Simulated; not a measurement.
# NaGaSi2O6 (C2/c): V_Na, q = +1

Wanted: the geometry of V_Na at charge +1 in NaGaSi2O6 (C2/c), and the states that it brings. We take a cell of 40 host atoms with 1 Na taken out.

Program: an electronic-structure code. Level of theory: plane-wave PAW DFT, PBEsol; relaxation and single points of a defect supercell at fixed charge in a uniform background. Results are calculated unless marked as measured.

## 1. Set-up

The cell holds 39 atoms: 3 Na, 4 Ga, 8 Si and 24 O. Its edges and angles: a = 6.483 Å, b = 6.483 Å, c = 10.578 Å, α = 103.0°, β = 103.0°, γ = 84.5°. It derives from NaGaSi2O6 (space group C2/c). Nearest the centre at fractional (0.300, 0.700, 0.625): O36 at 2.38 Å, O37 at 2.38 Å, O14 at 2.40 Å, O32 at 2.40 Å, O31 at 2.43 Å, O30 at 2.43 Å, O29 at 2.78 Å, O9 at 2.78 Å. The cell carries charge +1.

Screening for the image-charge correction: ε∞ = (3.09, 3.09, 3.12), ε0 = principal values (7.90, 7.97, 8.48), computed on the host (DFPT, PBEsol).

The cell's shortest repeat is 6.5 Å.

The run is spin-polarised, with the moment locked to 2 μB.

## 2. Relaxation, PBEsol

The atoms start from small random displacements, which break the site symmetry. Forces are taken at the zone centre alone. The cell holds 1 electron fewer than the neutral one, with a uniform background that keeps it neutral on the whole. The moment is locked at 2 μB to get this spin state; other moments, where tried, are runs of their own.

qp1_M2.relax/input.yaml reads:

```yaml
crystal:
  lattice:
    - [4.79943929, -4.35896813, 0.00807315]
    - [4.79943929, 4.35896813, 0.00807315]
    - [-3.23626607, 0.0, 10.07128262]
  atoms:
    - { symbol: Na, position: [0.30018337, 0.69981663, 0.125] }
    - { symbol: Na, position: [0.69981663, 0.30018337, 0.375] }
    - { symbol: Ga, position: [0.90211284, 0.09788716, 0.125] }
    - { symbol: Ga, position: [0.09788716, 0.90211284, 0.375] }
    - { symbol: Si, position: [0.19917918, 0.38228882, 0.3652136] }
    - { symbol: Si, position: [0.80082082, 0.61771118, 0.1347864] }
    - { symbol: Si, position: [0.61771118, 0.80082082, 0.3847864] }
    - { symbol: Si, position: [0.38228882, 0.19917918, 0.1152136] }
    - { symbol: O, position: [0.63681277, 0.6568296, 0.49683284] }
    - { symbol: O, position: [0.3431704, 0.36318723, 0.25316716] }
    - { symbol: O, position: [0.36318723, 0.3431704, 0.00316716] }
    - { symbol: O, position: [0.6568296, 0.63681277, 0.24683284] }
    - { symbol: O, position: [0.38170265, 0.90166666, 0.34878119] }
    - { symbol: O, position: [0.09833334, 0.61829735, 0.40121881] }
    - { symbol: O, position: [0.61829735, 0.09833334, 0.15121881] }
    - { symbol: O, position: [0.90166666, 0.38170265, 0.09878119] }
    - { symbol: O, position: [0.96745061, 0.81010231, 0.18320698] }
    - { symbol: O, position: [0.18989769, 0.03254939, 0.06679302] }
    - { symbol: O, position: [0.03254939, 0.18989769, 0.31679302] }
    - { symbol: O, position: [0.81010231, 0.96745061, 0.43320698] }
    - { symbol: Na, position: [0.69981663, 0.30018337, 0.875] }
    - { symbol: Ga, position: [0.90211284, 0.09788716, 0.625] }
    - { symbol: Ga, position: [0.09788716, 0.90211284, 0.875] }
    - { symbol: Si, position: [0.19917918, 0.38228882, 0.8652136] }
    - { symbol: Si, position: [0.80082082, 0.61771118, 0.6347864] }
    - { symbol: Si, position: [0.61771118, 0.80082082, 0.8847864] }
    - { symbol: Si, position: [0.38228882, 0.19917918, 0.6152136] }
    - { symbol: O, position: [0.63681277, 0.6568296, 0.99683284] }
    - { symbol: O, position: [0.3431704, 0.36318723, 0.75316716] }
    - { symbol: O, position: [0.36318723, 0.3431704, 0.50316716] }
    - { symbol: O, position: [0.6568296, 0.63681277, 0.74683284] }
    - { symbol: O, position: [0.38170265, 0.90166666, 0.84878119] }
    - { symbol: O, position: [0.09833334, 0.61829735, 0.90121881] }
    - { symbol: O, position: [0.61829735, 0.09833334, 0.65121881] }
    - { symbol: O, position: [0.90166666, 0.38170265, 0.59878119] }
    - { symbol: O, position: [0.96745061, 0.81010231, 0.68320698] }
    - { symbol: O, position: [0.18989769, 0.03254939, 0.56679302] }
    - { symbol: O, position: [0.03254939, 0.18989769, 0.81679302] }
    - { symbol: O, position: [0.81010231, 0.96745061, 0.93320698] }
  host:
    repeats: [1, 1, 2]
    atoms:
      - { symbol: Na, position: [0.30018337, 0.69981663, 0.25] }
      - { symbol: Na, position: [0.69981663, 0.30018337, 0.75] }
      # ... 18 more atoms of the perfect host
total_charge: 1
basis:
  ecutwfc: 420
  xc_grid: 2
hamiltonian:
  xc: pbesol
  pseudopotentials: { kind: paw, paw: { folder: soft_1 }, xc_functional: pbe }
kpoints:
  mp_grid: { grid: [1, 1, 1] }
magnetization:
  spin_polarized: true
  initial_magnetization: 2
  spin_locking: { lock_magnetization: hard }
scf:
  occupations: { method: fixed }
  max_iter: 60
output:
  forces: true
  charged_corrections:
    epsilon: [3.09, 3.09, 3.12]
    static_epsilon: [[8.29, 0.0, -0.27], [0.0, 7.97, 0.0], [-0.27, 0.0, 8.09]]
    defect_position: [0.300183, 0.699817, 0.625]
relax:
  f_tol: 0.02
  max_steps: 80
  random_displacement: { seed: 9092 }
checkpoint:
  write: "../qp1_M2.relax.run"
  compress: false
  write_wavefunctions: true
  write_every: 100000
```

The run is started by

```console
$ dft run input.yaml --threads 4 --pin off --max-ram 15073MiB --backend cpu --events-out ev --progress --plain --runs-dir out
```

Numbers of over 12 decimals in the logs are rounded to 6 here.

What it wrote:

```text
[... repeated set-up lines and file paths are left out, and long positions are rounded to six places ...]
Engine: dft, aarch64-unknown-linux-gnu
Pseudopotentials: kind: paw
Pseudopotential: Na, paw, valence charge 9, recommended cutoff 420 eV (normal), soft_1/Na.paw
Pseudopotential: Ga, paw, valence charge 13, recommended cutoff 420 eV (normal), soft_1/Ga.paw
Pseudopotential: Si, paw, valence charge 4, recommended cutoff 420 eV (normal), soft_1/Si.paw
Pseudopotential: O, paw, valence charge 6, recommended cutoff 420 eV (normal), soft_1/O.paw
Functional definition: PBEsol
  exchange = pbesol_x
  correlation = pbesol_c
Crystal: 39 atoms, lattice volume = 421.622 Å³
Basis set: ecut = 420 eV, 8229 PW (Γ), exchange–correlation on 90×90×144 points (8 copies of the dense FFT grid, shifted against one another)
Bands: 167, of which v1, the nominal top of the filled ones, is band 127 counted from 1 (126 counted from 0)
Symmetry: 1 space group operations
k-points: 1
Non-local potential: Na, projectors of the file, l = 0: 3, l = 1: 2, l = 2: 1
Non-local potential: Ga, projectors of the file, l = 0: 2, l = 1: 2, l = 2: 3, l = 3: 1
Non-local potential: Si, projectors of the file, l = 0: 2, l = 1: 2, l = 2: 1
Non-local potential: O, projectors of the file, l = 0: 2, l = 1: 2, l = 2: 1
PAW form: soft (Blöchl's): semilocal exchange-correlation on the pseudo side does not see the compensation charge
PAW frozen core: Na, regenerated for the run's functional, and the local potential with it (the file was generated under x = pbe(κ = 0.804, μ = 0.219515), c = pbe(β = 0.066725))
PAW frozen core: Ga, regenerated for the run's functional, and the local potential with it (the file was generated under x = pbe(κ = 0.804, μ = 0.219515), c = pbe(β = 0.066725))
PAW frozen core: Si, regenerated for the run's functional, and the local potential with it (the file was generated under x = pbe(κ = 0.804, μ = 0.219515), c = pbe(β = 0.066725))
PAW frozen core: O, regenerated for the run's functional, and the local potential with it (the file was generated under x = pbe(κ = 0.804, μ = 0.219515), c = pbe(β = 0.066725))
PAW one-centre angular grid: Na, 110 points (default); XC on 64 Gauss nodes
PAW one-centre angular grid: Ga, 590 points (default); XC on 64 Gauss nodes
PAW one-centre angular grid: Si, 110 points (default); XC on 64 Gauss nodes
PAW one-centre angular grid: O, 110 points (default); XC on 64 Gauss nodes
Initial density: superposition of atomic densities (chi_scale 0.1, normalization cell, long waves kept (reshape's long-wave potential 0.55 eV rms))
Starting moments: Σ|m| = 2 μB on 39 of 39 sites
Initial wavefunctions: pseudopotential atomic-orbital guess
Functional: x = pbesol(κ = 0.804, μ = 0.123457), c = pbesol(β = 0.046)
[...]
SCF iter   8: F=—  HF=-37869.466743 eV  |F-HF|=—  |Δ(HF+E_count)|=   5.53e-2  Δρ=1.12e-2 (↑3.04e-3 ↓1.12e-2)  dr2=8.46e-1  dr2_m=1.09e-1  M=2.000 μB ∫|m|=2.182 μB  β_m=0.47  ethr=5.38e-4  ⟨swp⟩=2.0  Hψ=354  notcnv=0  defer=76
SCF iter   9: F=—  HF=-37869.543801 eV  |F-HF|=—  |Δ(HF+E_count)|=   7.71e-2  Δρ=1.37e-2 (↑2.60e-3 ↓1.37e-2)  dr2=1.42e0  dr2_m=1.45e-1  M=2.000 μB ∫|m|=2.209 μB  β_m=0.35  ethr=3.33e-4  ⟨swp⟩=2.0  Hψ=289  notcnv=0  defer=76
SCF iter  10: F=—  HF=-37869.459378 eV  |F-HF|=—  |Δ(HF+E_count)|=   8.44e-2  Δρ=9.52e-3 (↑1.31e-3 ↓9.52e-3)  dr2=6.68e-1  dr2_m=8.35e-2  M=2.000 μB ∫|m|=2.199 μB  β_m=0.53  ethr=3.33e-4  ⟨swp⟩=1.5  Hψ=265  notcnv=0  defer=75
[...]
SCF iter  51: F=-37869.058055 eV  HF=-37869.440404 eV  |F-HF|=3.82e-1  |Δ(HF+E_count)|=   1.73e-4  Δρ=8.44e-3 (↑1.49e-4 ↓8.44e-3)  dr2=4.51e-1  dr2_m=6.84e-2  M=2.000 μB ∫|m|=2.209 μB  β_m=0.03  ethr=5.09e-5  ⟨swp⟩=1.0  Hψ=263  notcnv=0  defer=71
SCF iter  52: F=-37869.073556 eV  HF=-37869.440326 eV  |F-HF|=3.67e-1  |Δ(HF+E_count)|=   7.80e-5  Δρ=8.46e-3 (↑1.44e-4 ↓8.46e-3)  dr2=4.36e-1  dr2_m=6.87e-2  M=2.000 μB ∫|m|=2.208 μB  β_m=0.07  ethr=5.09e-5  ⟨swp⟩=1.0  Hψ=263  notcnv=0  defer=71
SCF iter  53: F=-37869.052820 eV  HF=-37869.440668 eV  |F-HF|=3.88e-1  |Δ(HF+E_count)|=   3.42e-4  Δρ=8.34e-3 (↑1.19e-4 ↓8.34e-3)  dr2=4.54e-1  dr2_m=6.69e-2  M=2.000 μB ∫|m|=2.210 μB  β_m=0.03  ethr=5.09e-5  ⟨swp⟩=1.0  Hψ=263  notcnv=0  defer=71
SCF iter  54: F=-37869.093502 eV  HF=-37869.439719 eV  |F-HF|=3.46e-1  |Δ(HF+E_count)|=   9.49e-4  Δρ=7.89e-3 (↑1.17e-4 ↓7.89e-3)  dr2=4.06e-1  dr2_m=5.98e-2  M=2.000 μB ∫|m|=2.209 μB  β_m=0.01  ethr=5.09e-5  ⟨swp⟩=1.0  Hψ=263  notcnv=0  defer=71
SCF iter  55: F=-37869.288116 eV  HF=-37869.438613 eV  |F-HF|=1.50e-1  |Δ(HF+E_count)|=   1.11e-3  Δρ=5.88e-3 (↑1.04e-4 ↓5.88e-3)  dr2=1.85e-1  dr2_m=3.32e-2  M=2.000 μB ∫|m|=2.200 μB  β_m=0.03  ethr=5.09e-5  ⟨swp⟩=1.0  Hψ=263  notcnv=0  defer=71
SCF iter  56: F=-37869.249507 eV  HF=-37869.439914 eV  |F-HF|=1.90e-1  |Δ(HF+E_count)|=   1.30e-3  Δρ=5.83e-3 (↑1.32e-4 ↓5.83e-3)  dr2=2.22e-1  dr2_m=3.25e-2  M=2.000 μB ∫|m|=2.204 μB  β_m=0.02  ethr=5.09e-5  ⟨swp⟩=1.0  Hψ=263  notcnv=0  defer=71
SCF iter  57: F=-37869.312035 eV  HF=-37869.437805 eV  |F-HF|=1.26e-1  |Δ(HF+E_count)|=   2.11e-3  Δρ=4.79e-3 (↑5.74e-5 ↓4.79e-3)  dr2=1.48e-1  dr2_m=2.21e-2  M=2.000 μB ∫|m|=2.202 μB  β_m=0.01  ethr=5.09e-5  ⟨swp⟩=1.0  Hψ=263  notcnv=0  defer=71
SCF iter  58: F=-37869.084120 eV  HF=-37869.438042 eV  |F-HF|=3.54e-1  |Δ(HF+E_count)|=   2.38e-4  Δρ=8.05e-3 (↑3.70e-5 ↓8.05e-3)  dr2=4.16e-1  dr2_m=6.25e-2  M=2.000 μB ∫|m|=2.209 μB  β_m=0.01  ethr=5.09e-5  ⟨swp⟩=1.0  Hψ=605  notcnv=0  recentre
SCF iter  59: F=-37869.094235 eV  HF=-37869.437850 eV  |F-HF|=3.44e-1  |Δ(HF+E_count)|=   1.92e-4  Δρ=7.89e-3 (↑3.91e-5 ↓7.89e-3)  dr2=4.04e-1  dr2_m=6.01e-2  M=2.000 μB ∫|m|=2.209 μB  β_m=0.01  ethr=5.09e-5  ⟨swp⟩=1.0  Hψ=605  notcnv=0
SCF iter  60: F=—  HF=-37869.437782 eV  |F-HF|=—  |Δ(HF+E_count)|=   6.79e-5  Δρ=7.58e-3 (↑4.06e-5 ↓7.58e-3)  dr2=3.71e-1  dr2_m=5.55e-2  M=2.000 μB ∫|m|=2.208 μB  β_m=0.01  ethr=5.09e-5  ⟨swp⟩=1.0  Hψ=605  notcnv=0
Error: did not converge after 60 iterations: dr2 = 3.71e-1 (threshold 1.00e-5), under the density mixer `msr1`, which `scf.mixing.algorithm: auto` chose by the deck's other keys (a typed `msr1` with `scf.mixing.negative_modes: turned` turns such directions [...]
```

Wall time 17 s (4 threads of Arm Neoverse V1, shared host); peak memory 0.67 GiB.

The column dr2 measures how far the density is from self-consistency, as an energy; F and HF (Harris–Foulkes) agree once it is small.

Residual by cycle:

cycle, log10 residual and a bar from the least value:
```
        1        1.8 ##############################
        6        1.0 ####################
       12        0.0 #########
       17       -0.6 ##
       22       -0.4 ####
       28       -0.4 #####
       33       -0.4 #####
       39       -0.4 ####
       44       -0.3 #####
       49       -0.3 #####
       55       -0.7 
       60       -0.4 ####
```

No converged result was reached; the numbers in the log don't describe the system.

After 60 cycles the residual stands at 0.37, against 0.13 at cycle 31 and a least value of 0.13. The cap of 60 cycles in the input ended the loop.

The program's message: “Error: did not converge after 60 iterations: dr2 = 3.71e-1 (threshold 1.00e-5), under the density mixer `msr1`, which `scf.mixing.algorithm: auto` chose by the deck's other keys (a typed `msr1` with ` …”

(Continued in part 2 of 3.)

[Logs are printed without paths, hosts, clocks, repeated set-up lines and the standing remarks that a program may print on its own settings, such as how far it seeks lower states.]

[Hosts, paths, dates, database ids (printed as entryN), source tags and the programs' standing remarks are cut or masked in the printed files.]

[A defect's name tells the site on which it was built; relaxed atoms can leave that site.]

[For some hosts the program warned that the k-mesh of the response run may be too coarse for force constants and the static dielectric constant; such warnings are not shown here.]
